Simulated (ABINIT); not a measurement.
Two runs on H4C (I-43m).

The structure is cubic, space group I-43m (No. 217). Conventional cell: a = 4.958 Å, b = 4.958 Å, c = 4.958 Å, α = 90.00°, β = 90.00°, γ = 90.00°. Nearest to H lie 1 C at 1.09 Å. C has 4 H at 1.09 Å nearest. Farther neighbours are not listed.

```cif
data_structure
_symmetry_space_group_name_H-M 'P 1'
_symmetry_Int_Tables_number 1
_cell_length_a 4.2936
_cell_length_b 4.2936
_cell_length_c 4.2936
_cell_angle_alpha 109.471
_cell_angle_beta 109.471
_cell_angle_gamma 109.471
_cell_volume 60.93
loop_
_atom_site_label
_atom_site_type_symbol
_atom_site_fract_x
_atom_site_fract_y
_atom_site_fract_z
_atom_site_occupancy
H1 H 0.00000 0.00000 0.74631 1
H2 H 0.74631 0.00000 0.00000 1
H3 H 0.00000 0.74631 0.00000 1
H4 H 0.25369 0.25369 0.25369 1
C5 C 0.00000 0.00000 0.00000 1
```

The cell and positions are those that the Materials Project relaxed with its own functionals (PBE, PBE+U or r2SCAN), kept fixed.

The first (ABINIT, G0W0 on LDA, norm-conserving files, 4×4×4 mesh, 44 bands, screening to 106.1 eV, Godby-Needs plasmon pole) moved the gap on the mesh from 7.29 eV to 11.65 eV.

Question: What gap does the second give (ABINIT, evGW0 on LDA, norm-conserving files, 4×4×4 mesh, 44 bands, screening to 106.1 eV, Godby-Needs plasmon pole, carried to self-consistency)?

12.18 eV, that is +0.53 eV from the first. Updating the levels in G widens the gap a little.

Wall times in the study that this comes from, which may hold more runs than are used here (ABINIT, LDA, H4C, 5 atoms, cutoff 37 Ha), all on 4 MPI ranks of Arm Neoverse N1, shared host:

| run | k-mesh | bands | screening cutoff | frequencies | runs | wall time |
| --- | --- | --- | --- | --- | --- | --- |
| SCF | 6×6×6 | – | – | – | 1 | 11 s |
| states at fixed density | 4×4×4 | 48 | – | – | 1 | 14 s |
| screening | 4×4×4 | 44 | 3.9 Ha | plasmon pole | 1 | 7.3 s |
| G0W0 self-energy | 4×4×4 | 44 | 3.9 Ha | plasmon pole | 1 | 4.1 s |
| evGW0 self-energy, one cycle | 4×4×4 | 44 | 3.9 Ha | plasmon pole | 3 | 50 s each |

Each time is that of one step. Some steps read the files of earlier runs, which need not all be listed here.

[Paths, hosts, dates, memory and timing lines, banners, echoed tables and standing remarks are left out of the program output.]

[Logs are printed without paths, hosts, clocks, repeated set-up lines and the standing remarks that a program may print on its own settings, such as how far it seeks lower states.]

[Runs of the session that timed out or met a known fault of the program may be left out.]

[Hosts, paths, dates, database ids (printed as entryN), source tags and the programs' standing remarks are cut or masked in the printed files.]

[G0W0 gaps are taken among the corrected bands and points alone; a level outside them can change the order at an edge.]

[Where the unnamed code stands beside ABINIT at settings called matched, ABINIT's density can come from a denser mesh and the files from another edition; pairs whose starting gaps differed by over 0.03 eV were left out, so agreement reads better than it is.]
